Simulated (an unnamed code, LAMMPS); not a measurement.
## Glassy 69SiO2-19Al2O3-6SrO-6Li2O (mol %) (106 atoms): a short ab initio trajectory

Aim: follow glassy 69SiO2-19Al2O3-6SrO-6Li2O (mol %) (106 atoms) for a short time with forces from DFT, then look at structure and electrons in the last frame.

Program: the unnamed code. Level of theory: Kohn-Sham DFT, PBE, PAW (set soft_2), plane waves. Results are calculated unless marked as measured.

**1. Starting point**

The cell holds 106 atoms: 22 Si, 12 Al, 2 Sr, 4 Li and 66 O. Cell: a = 11.659 Å, b = 11.659 Å, c = 11.659 Å, α = 90.0°, β = 90.0°, γ = 90.0°. 106 atoms (22 Si, 12 Al, 2 Sr, 4 Li, 66 O) placed at random at 2.31 g/cm³, melted at 4000 K for 10 ps at fixed volume with the Morse and Coulomb pair potential with partial charges (Pedone, Malavasi, Menziani, Cormack and Segre, J. Phys. Chem. B 110, 11780 (2006)). Quenched from 4000 K to 300 K at 50 K/ps and fixed volume, held 5 ps.

Before any run, some limits are plain. The quench rate of 50 K/ps is orders of magnitude faster than experiment, which tends to freeze in extra defects. The network of bonds at the start is that of the classical potential that made the cell, and needn't be the one that DFT or experiment would give. The Brillouin zone is sampled at Γ only, in a cell whose shortest periodic width is 12 Å.

**2. The classical run that made the cell**

A classical potential makes the cell.

This step: classical MD, Morse and Coulomb pair potential with partial charges (Pedone, Malavasi, Menziani, Cormack and Segre, J. Phys. Chem. B 110, 11780 (2006)) (LAMMPS 22 Jul 2025 - Update 4).

Input file in.lmp:

```
# melt-quench of Si22Al12Sr2Li4O66
units metal
atom_style charge
boundary p p p
region box block 0 11.6585 0 11.6585 0 11.6585
create_box 5 box
mass 1 28.0850   # Si
mass 2 26.9815   # Al
mass 3 87.6200   # Sr
mass 4 6.9400   # Li
mass 5 15.9990   # O
create_atoms 1 random 22 341389 NULL overlap 1.5 maxtry 2000
create_atoms 2 random 12 341396 NULL overlap 1.5 maxtry 2000
create_atoms 3 random 2 341403 NULL overlap 1.5 maxtry 2000
create_atoms 4 random 4 341410 NULL overlap 1.5 maxtry 2000
create_atoms 5 random 66 341417 NULL overlap 1.5 maxtry 2000
pair_style hybrid/overlay pedone 5.5 coul/long 8.0
pair_coeff * * coul/long
pair_coeff 1 5 pedone 0.340554 2.006700 2.100000 1   # Si-O
pair_coeff 2 5 pedone 0.361581 1.900442 2.164818 0.9   # Al-O
pair_coeff 3 5 pedone 0.019623 1.886000 3.328330 3   # Sr-O
pair_coeff 4 5 pedone 0.001114 3.429506 2.681360 1   # Li-O
pair_coeff 5 5 pedone 0.042395 1.379316 3.618701 22   # O-O
set type 1 charge 2.4
set type 2 charge 1.8
set type 3 charge 1.2
set type 4 charge 0.6
set type 5 charge -1.2
kspace_style pppm 1.0e-4
neigh_modify delay 0 every 1 check yes
thermo_style custom step time temp pe press density
thermo_modify norm yes
timestep 0.002
thermo 100
# [... 15 lines left out ...]
fix md all nvt temp 4000 300 0.2
run 37000 post no
unfix md
thermo 1250
fix md all nvt temp 300 300 0.2
run 2500 post no
unfix md
write_dump all custom glass.dump id type xs ys zs modify sort id
```

Command:

```console
lmp -in in.lmp -log none -nocite
```

Numbers of over 12 decimals in the logs are rounded to 6 here.

What it wrote:

```text
LAMMPS (22 Jul 2025 - Update 4)
Created orthogonal box = (0 0 0) to (11.6585 11.6585 11.6585)
Created 22 atoms
Created 12 atoms
Created 2 atoms
Created 4 atoms
Created 66 atoms
PPPM initialization ...
  G vector (1/distance) = 0.37611104
  grid = 12 12 12
  estimated relative force accuracy = 7.539211e-05
   Step          Time           Temp          PotEng         Press         Density
         0   0              0             -2.0857305      455526.51      2.3059962
       100   0.2            0             -15.148114     -29349.332      2.3059962
       106   0.212          0             -15.161415     -33066.354      2.3059962
106 steps with 106 atoms
Minimization stats:
  Stopping criterion = energy tolerance
  Energy initial, next-to-last, final =
     -2.08573054131964  -15.1599296377884   -15.161415443906
  Force two-norm initial, final = 308.11473 2.6887941
  Iterations, force evaluations = 106 147
[... 7 lines left out ...]
      1666   3.332          4237.0403     -14.55697       7441.5351      2.3059962
      2499   4.998          4069.6209     -14.581062     -19694.812      2.3059962
      3332   6.664          3862.9709     -14.663115     -4113.0233      2.3059962
      4165   8.33           4093.5213     -14.608753     -8841.1813      2.3059962
      4998   9.996          4421.3634     -14.665512      18440.89       2.3059962
[... 2 lines left out ...]
5000 steps with 106 atoms
   Step          Time           Temp          PotEng         Press         Density
[... 12 lines left out ...]
37000 steps with 106 atoms
   Step          Time           Temp          PotEng         Press         Density
     43000   86             332.36688     -15.308717     -31428.578      2.3059962
     43750   87.5           302.89002     -15.306189     -30802.229      2.3059962
     45000   90             307.46856     -15.303521     -31664.106      2.3059962
     45500   91             295.66493     -15.302639     -35824.244      2.3059962
2500 steps with 106 atoms
```

**3. Dynamics at 600 K**

A Nosé–Hoover thermostat steers the temperature while disturbing the dynamics little. The time step is 1.0 fs.

Input file input.yaml:

```yaml
crystal:
  lattice:
    - [11.6585, 0.0, 0.0]
    - [0.0, 11.6585, 0.0]
    - [0.0, 0.0, 11.6585]
  atoms:
    - { symbol: Si, position: [0.76233, 0.55228, 0.50788] }
    - { symbol: Si, position: [0.03095, 0.55052, 0.66572] }
    - { symbol: Si, position: [0.14206, 0.53887, 0.98872] }
    - { symbol: Si, position: [0.76441, 0.7447, 0.90724] }
    - { symbol: Si, position: [0.54346, 0.09527, 0.78018] }
    - { symbol: Si, position: [0.36466, 0.75234, 0.62114] }
    - { symbol: Si, position: [0.89228, 0.45647, 0.28772] }
    - { symbol: Si, position: [0.02473, 0.29316, 0.01356] }
    - { symbol: Si, position: [0.78507, 0.83578, 0.48828] }
    - { symbol: Si, position: [0.91577, 0.76853, 0.70364] }
    - { symbol: Si, position: [0.48463, 0.35322, 0.68477] }
    - { symbol: Si, position: [0.14103, 0.40354, 0.36849] }
    - { symbol: Si, position: [0.52841, 0.88993, 0.47219] }
    - { symbol: Si, position: [0.29168, 0.53074, 0.7432] }
    - { symbol: Si, position: [0.0132, 0.30567, 0.56395] }
    - { symbol: Si, position: [0.51067, 0.2542, 0.20446] }
    - { symbol: Si, position: [0.34665, 0.90826, 0.83466] }
    - { symbol: Si, position: [0.80269, 0.18077, 0.44092] }
    - { symbol: Si, position: [0.74944, 0.40775, 0.73542] }
    - { symbol: Si, position: [0.40075, 0.78492, 0.25187] }
    - { symbol: Si, position: [0.58563, 0.36047, 0.43999] }
    - { symbol: Si, position: [0.98034, 0.84483, 0.30462] }
    - { symbol: Al, position: [0.26814, 0.34771, 0.14226] }
    - { symbol: Al, position: [0.86338, 0.00341, 0.94814] }
    - { symbol: Al, position: [0.08092, 0.91141, 0.87037] }
    - { symbol: Al, position: [0.5315, 0.82224, 0.02367] }
    - { symbol: Al, position: [0.95117, 0.66921, 0.10845] }
    - { symbol: Al, position: [0.91695, 0.19995, 0.77409] }
    - { symbol: Al, position: [0.77622, 0.01923, 0.65637] }
    - { symbol: Al, position: [0.38809, 0.0404, 0.31798] }
    - { symbol: Al, position: [0.90696, 0.52395, 0.91798] }
    - { symbol: Al, position: [0.20156, 0.67424, 0.39301] }
    - { symbol: Al, position: [0.78782, 0.23528, 0.18088] }
    - { symbol: Al, position: [0.63296, 0.0854, 0.04692] }
    - { symbol: Sr, position: [0.32018, 0.17039, 0.54386] }
    - { symbol: Sr, position: [0.18835, 0.03833, 0.1002] }
    - { symbol: Li, position: [0.33572, 0.58619, 0.15714] }
    - { symbol: Li, position: [0.88848, 0.04995, 0.19077] }
    - { symbol: Li, position: [0.19049, 0.95037, 0.32611] }
    - { symbol: Li, position: [0.07535, 0.11248, 0.35595] }
    - { symbol: O, position: [0.81689, 0.71985, 0.7767] }
    - { symbol: O, position: [0.64703, 0.47782, 0.46073] }
    - { symbol: O, position: [0.9935, 0.24256, 0.89479] }
    - { symbol: O, position: [0.08387, 0.77764, 0.36125] }
    - { symbol: O, position: [0.25381, 0.09704, 0.35385] }
    - { symbol: O, position: [0.97485, 0.66366, 0.62495] }
    - { symbol: O, position: [0.81644, 0.86678, 0.93145] }
    - { symbol: O, position: [0.22452, 0.93642, 0.8962] }
    - { symbol: O, position: [0.32992, 0.90646, 0.24413] }
    - { symbol: O, position: [0.13162, 0.31627, 0.49102] }
    - { symbol: O, position: [0.79554, 0.44413, 0.86417] }
    - { symbol: O, position: [0.42434, 0.01673, 0.78618] }
    - { symbol: O, position: [0.99076, 0.42939, 0.614] }
    - { symbol: O, position: [0.6595, 0.88937, 0.47822] }
    - { symbol: O, position: [0.15702, 0.53359, 0.41036] }
    - { symbol: O, position: [0.40426, 0.30999, 0.12045] }
    - { symbol: O, position: [0.85351, 0.50823, 0.41141] }
    - { symbol: O, position: [0.30271, 0.69453, 0.27968] }
    - { symbol: O, position: [0.14563, 0.2619, 0.06979] }
    - { symbol: O, position: [0.64461, 0.03478, 0.71661] }
    - { symbol: O, position: [0.75521, 0.69363, 0.49437] }
    - { symbol: O, position: [0.91738, 0.55568, 0.19795] }
    - { symbol: O, position: [0.58956, 0.11985, 0.91138] }
    - { symbol: O, position: [0.36731, 0.41114, 0.73031] }
    - { symbol: O, position: [0.00505, 0.83307, 0.77104] }
    - { symbol: O, position: [0.81057, 0.14348, 0.30366] }
    - { symbol: O, position: [0.28674, 0.73636, 0.51106] }
    - { symbol: O, position: [0.85431, 0.06194, 0.79259] }
    - { symbol: O, position: [0.49007, 0.81091, 0.354] }
    - { symbol: O, position: [0.03037, 0.97406, 0.27526] }
    - { symbol: O, position: [0.48471, 0.3442, 0.53729] }
    - { symbol: O, position: [0.85824, 0.65205, 0.98592] }
    - { symbol: O, position: [0.64168, 0.74649, 0.948] }
    - { symbol: O, position: [0.46109, 0.13473, 0.23139] }
    - { symbol: O, position: [0.4636, 0.00818, 0.44266] }
    - { symbol: O, position: [0.68059, 0.25674, 0.45482] }
    - { symbol: O, position: [0.30896, 0.83713, 0.71918] }
    - { symbol: O, position: [0.17283, 0.54173, 0.66889] }
    [... 22 atom lines left out ...]
    - { symbol: O, position: [0.60828, 0.39464, 0.72515] }
    - { symbol: O, position: [0.94238, 0.78707, 0.18643] }
    - { symbol: O, position: [0.08657, 0.65894, 0.03486] }
    - { symbol: O, position: [0.83961, 0.86634, 0.61842] }
    - { symbol: O, position: [0.00684, 0.99565, 0.96083] }
    - { symbol: O, position: [0.99328, 0.55475, 0.80181] }
kpoints:
  mp_grid: { grid: [1, 1, 1] }
hamiltonian:
  xc: pbe
scf:
  occupations: { method: fixed }
output:
  forces: true
md:
  timestep: 1.0
  n_steps: 170
  ensemble: nvt_nose_hoover
  temperature: 600
  initial_velocities: maxwell_boltzmann
  seed: 8347
```

Command:

```console
dft run input.yaml --threads 4 --pin off --max-ram 8192MiB --backend cpu --events-out ev --progress --plain --runs-dir out
```

What it wrote:

```text
Warning: md: disabling space-group detection — thermal motion breaks the input geometry's symmetry, so no spatial operation reduces the k-mesh or symmetrises the density; time reversal is kept, so that k and −k are solved as one point where they differ and the mesh holds both, and exact exchange and, on two spinor components, a DFT+U term hold to it where the run has them: [...]
Engine: dft, x86_64-unknown-linux-gnu
Pseudopotentials: kind: paw
Pseudopotential: Si, paw, valence charge 4, recommended cutoff 420 eV (normal), Si.paw
Pseudopotential: Al, paw, valence charge 3, recommended cutoff 420 eV (normal), Al.paw
Pseudopotential: Sr, paw, valence charge 10, recommended cutoff 420 eV (normal), Sr.paw
Pseudopotential: Li, paw, valence charge 3, recommended cutoff 420 eV (normal), Li.paw
Pseudopotential: O, paw, valence charge 6, recommended cutoff 420 eV (normal), O.paw
Functional definition: PBE
  parameter kappa = 0.804
  parameter beta = 0.066725
  exchange = pbe_x(kappa = kappa, mu = beta*pi^2/3)
  correlation = pbe_c(beta = beta)
Crystal: 106 atoms, lattice volume = 1584.631 Å³
Basis set: ecut = 420 eV, 31103 PW (Γ), exchange–correlation on 160×160×160 points (8 copies of the dense FFT grid, shifted against one another)
Bands: 382, of which v1, the nominal top of the filled ones, is band 276 counted from 1 (275 counted from 0)
Symmetry: 1 space group operations
k-points: 1
Non-local potential: Si, projectors of the file, l = 0: 2, l = 1: 2, l = 2: 2
Non-local potential: Al, projectors of the file, l = 0: 2, l = 1: 2, l = 2: 1
Non-local potential: Sr, projectors of the file, l = 0: 3, l = 1: 2, l = 2: 2
Non-local potential: Li, projectors of the file, l = 0: 3, l = 1: 2, l = 2: 1
Non-local potential: O, projectors of the file, l = 0: 2, l = 1: 2, l = 2: 1
PAW form: soft (Blöchl's): semilocal exchange-correlation on the pseudo side does not see the compensation charge
PAW one-centre angular grid: Si, 110 points (default); XC on 64 Gauss nodes
PAW one-centre angular grid: Al, 110 points (default); XC on 64 Gauss nodes
PAW one-centre angular grid: Sr, 110 points (default); XC on 64 Gauss nodes
PAW one-centre angular grid: Li, 110 points (default); XC on 64 Gauss nodes
PAW one-centre angular grid: O, 110 points (default); XC on 64 Gauss nodes
Initial density: superposition of atomic densities (neutral atoms: chi_scale 0, normalization atom), corrected by the library's trained network
Initial wavefunctions: pseudopotential atomic-orbital guess
Functional: x = pbe(κ = 0.804, μ = 0.219515), c = pbe(β = 0.066725)
SCF iter   1: F=—  HF=-65912.825404 eV  |F-HF|=—  |Δ(HF+E_count)|=         —  Δρ=2.17e-3  dr2=1.04e-1  ethr=1.77e-3  ⟨swp⟩=6.0  Hψ=1368  notcnv=0  defer=103
preconditioner: auto → Resta (q_TF=auto, 2.289 Å⁻¹)  ε∞=2.9  [insulator: Δε(μ)=2.819 eV  Ē_g=15.611 eV  n_scr=340 (ndim 8)  ℏωp=21.7 eV  f_vac=0.213  ε∞_Penn≈2.9]
SCF iter   2: F=—  HF=-65912.827135 eV  |F-HF|=—  |Δ(HF+E_count)|=   1.73e-3  Δρ=1.16e-3  dr2=2.48e-2  ethr=1.88e-5  ⟨swp⟩=4.0  Hψ=627  notcnv=0  defer=104
SCF iter   3: F=—  HF=-65912.831025 eV  |F-HF|=—  |Δ(HF+E_count)|=   3.89e-3  Δρ=5.22e-4  dr2=7.24e-3  ethr=4.49e-6  ⟨swp⟩=3.0  Hψ=518  notcnv=0  defer=82
automatic band count: iteration 3 solves 360 bands in place of 382: the levels show a gap, and the empty bands left out lie too high to hold charge; the band table lists the bands solved (type scf.n_extra_bands for more)
SCF iter   4: F=—  HF=-65912.831080 eV  |F-HF|=—  |Δ(HF+E_count)|=   5.56e-5  Δρ=1.66e-4  dr2=6.02e-4  ethr=1.31e-6  ⟨swp⟩=3.0  Hψ=516  notcnv=0  defer=82
SCF iter   5: F=—  HF=-65912.831090 eV  |F-HF|=—  |Δ(HF+E_count)|=   9.07e-6  Δρ=1.10e-4  dr2=1.87e-4  ethr=1.09e-7  ⟨swp⟩=2.0  Hψ=504  notcnv=0  defer=82
SCF iter   6: F=—  HF=-65912.831050 eV  |F-HF|=—  |Δ(HF+E_count)|=   3.95e-5  Δρ=3.86e-5  dr2=2.34e-5  ethr=3.40e-8  ⟨swp⟩=2.0  Hψ=513  notcnv=0  defer=82
[...]
md step     5: t =     5.00 fs  T =   702.5 K  F+E_penalty+E_count = -65914.23313847 eV  E_kin = 9.534217 eV  conserved = -65904.69775285 eV  (4 SCF iters)
md step     7: t =     7.00 fs  T =   729.2 K  F+E_penalty+E_count = -65914.59870288 eV  E_kin = 9.896254 eV  conserved = -65904.69896805 eV  (4 SCF iters)
md step     9: t =     9.00 fs  T =   732.7 K  F+E_penalty+E_count = -65914.65006625 eV  E_kin = 9.945000 eV  conserved = -65904.69754210 eV  (3 SCF iters)
md step    11: t =    11.00 fs  T =   718.4 K  F+E_penalty+E_count = -65914.45925094 eV  E_kin = 9.750419 eV  conserved = -65904.69556863 eV  (4 SCF iters)
md step    13: t =    13.00 fs  T =   694.2 K  F+E_penalty+E_count = -65914.13654972 eV  E_kin = 9.421918 eV  conserved = -65904.69427065 eV  (4 SCF iters)
md step    15: t =    15.00 fs  T =   665.7 K  F+E_penalty+E_count = -65913.75636119 eV  E_kin = 9.034635 eV  conserved = -65904.69336080 eV  (4 SCF iters)
md step    17: t =    17.00 fs  T =   636.5 K  F+E_penalty+E_count = -65913.36777618 eV  E_kin = 8.638725 eV  conserved = -65904.69222661 eV  (3 SCF iters)
md step    19: t =    19.00 fs  T =   611.1 K  F+E_penalty+E_count = -65913.02993679 eV  E_kin = 8.293823 eV  conserved = -65904.69074542 eV  (4 SCF iters)
md step    21: t =    21.00 fs  T =   594.8 K  F+E_penalty+E_count = -65912.81667277 eV  E_kin = 8.073149 eV  conserved = -65904.68974031 eV  (4 SCF iters)
md step    23: t =    23.00 fs  T =   590.7 K  F+E_penalty+E_count = -65912.76951502 eV  E_kin = 8.017316 eV  conserved = -65904.69015320 eV  (4 SCF iters)
md step    25: t =    25.00 fs  T =   595.7 K  F+E_penalty+E_count = -65912.84685183 eV  E_kin = 8.084830 eV  conserved = -65904.69175876 eV  (4 SCF iters)
[...]
md step   163: t =   163.00 fs  T =   516.0 K  F+E_penalty+E_count = -65912.93460985 eV  E_kin = 7.003570 eV  conserved = -65904.69135806 eV  (4 SCF iters)
md step   165: t =   165.00 fs  T =   508.4 K  F+E_penalty+E_count = -65912.85628035 eV  E_kin = 6.900011 eV  conserved = -65904.69008370 eV  (4 SCF iters)
md step   167: t =   167.00 fs  T =   526.0 K  F+E_penalty+E_count = -65913.12295615 eV  E_kin = 7.138781 eV  conserved = -65904.69160839 eV  (3 SCF iters)
md step   169: t =   169.00 fs  T =   561.9 K  F+E_penalty+E_count = -65913.64168828 eV  E_kin = 7.626224 eV  conserved = -65904.69535969 eV  (4 SCF iters)
md step   170: t =   170.00 fs  T =   581.7 K  F+E_penalty+E_count = -65913.92675246 eV  E_kin = 7.894704 eV  conserved = -65904.69744834 eV  (9 SCF iters)
SCF converged after 9 iterations
Free energy (F): -65913.926752 eV
Harris-Foulkes:  -65913.926752 eV  (|F-HF|=5.75e-9)
Internal energy: -65913.926752 eV  (E = F + TS)
E sigma→0 (E₀):  -65913.926752 eV
Fermi energy:    2.738156 eV
--- Per-component energies (eV) ---
  E_band       = -3191.374877
  E_kinetic    = 13575.141721
  E_local      = -42481.898457  (includes V_loc(G=0)·N_el)
  E_nonlocal   = 4077.233395
  E_hartree    = 16153.272943
  E_xc         = -6991.536500
  E_vxc        = -8023.541572  (∫ρ·V_xc dr)
  E_paw        = -32845.221444  (= ΣΔE_a)
  E_vpaw       = -2645.021338  (= ΣTr[D̂ρ^β])
  E_aug_tail   = 0.167108  (compensation charges beyond the density's cutoff)
  E_ewald      = -17401.085519
  E_smearing   = -0.000000  (= −TS)
  E_closure    = 0.000000  (closes the sum)
  Σ components = -65913.926752   (vs F -65913.926752, Δ=0.00e0)
--- Forces (eV/Å), atoms counted from 1 ---
  atom   1  Si    -2.65382518     1.23510633     3.13946516
  atom   2  Si     0.90530639     3.07058406    -3.95075164
  atom   3  Si     0.55808488    -1.50074454     0.06634277
  atom   4  Si    -1.42420063    -2.34681728    -1.38294017
  atom   5  Si     0.39228234    -2.16028981     0.87930677
  atom   6  Si    -1.46212477     1.09423584     0.28068949
  atom   7  Si     0.95482090     0.33035657     2.18707772
  atom   8  Si    -0.81507046     1.26797396     1.16537036
  atom   9  Si     0.51003336    -0.69707116     0.28455243
  atom  10  Si     2.56832164    -0.21817995     0.48383045
  atom  11  Si     1.78250121     3.82509094    -1.01390256
  atom  12  Si     0.83517799     2.15230959     1.14300387
  atom  13  Si     0.55041299    -2.07432527    -1.75440610
  atom  14  Si    -2.42695192    -0.40854397    -1.45592343
[...]
atom 105  O      0.50720971     0.33931979    -0.96537973
  atom 106  O     -1.19762900    -0.10160855     2.96646625
  max |Σ_I F_I| component: 4.98e-5 eV/Å
--- MD trajectory: 170 steps, t = 0.0 → 170.0 fs ---
  final state: T = 581.7 K   F+E_penalty+E_count = -65913.92675246 eV   E_kin = 7.894704 eV
  conserved energy: peak-to-peak 1.112e-2 eV (1.049e-4 eV/atom) over 170.0 fs
```

Wall time 11 min (4 threads of Intel Xeon 6975P-C (Granite Rapids), shared host); peak memory 2 GiB.

The program notes that it switched symmetry off.

Rows from the run:

```csv
time (fs),T (K),potential (meV/atom),conserved (meV/atom)
0.0,600,0.0,0.00
11.0,718,-15.4,-0.07
23.0,591,0.6,-0.02
34.0,581,1.3,-0.02
45.0,553,4.7,0.00
57.0,692,-13.6,-0.07
68.0,610,-3.7,-0.05
79.0,618,-5.5,-0.07
91.0,566,0.3,-0.05
102.0,628,-8.4,-0.08
113.0,559,-0.4,0.00
125.0,657,-14.1,-0.07
136.0,592,-7.1,-0.05
147.0,579,-6.8,-0.06
159.0,574,-7.9,-0.09
170.0,582,-10.3,-0.09
```

Mean square displacement from the first frame to the last: Si 0.066 Å², Al 0.098 Å², Sr 0.28 Å², Li 1.9 Å², O 0.16 Å².

[end of part 1 of 3]

[Logs are printed without paths, hosts, clocks, repeated set-up lines and the standing remarks that a program may print on its own settings, such as how far it seeks lower states.]

[Hosts, paths, dates, database ids (printed as entryN), source tags and the programs' standing remarks are cut or masked in the printed files.]
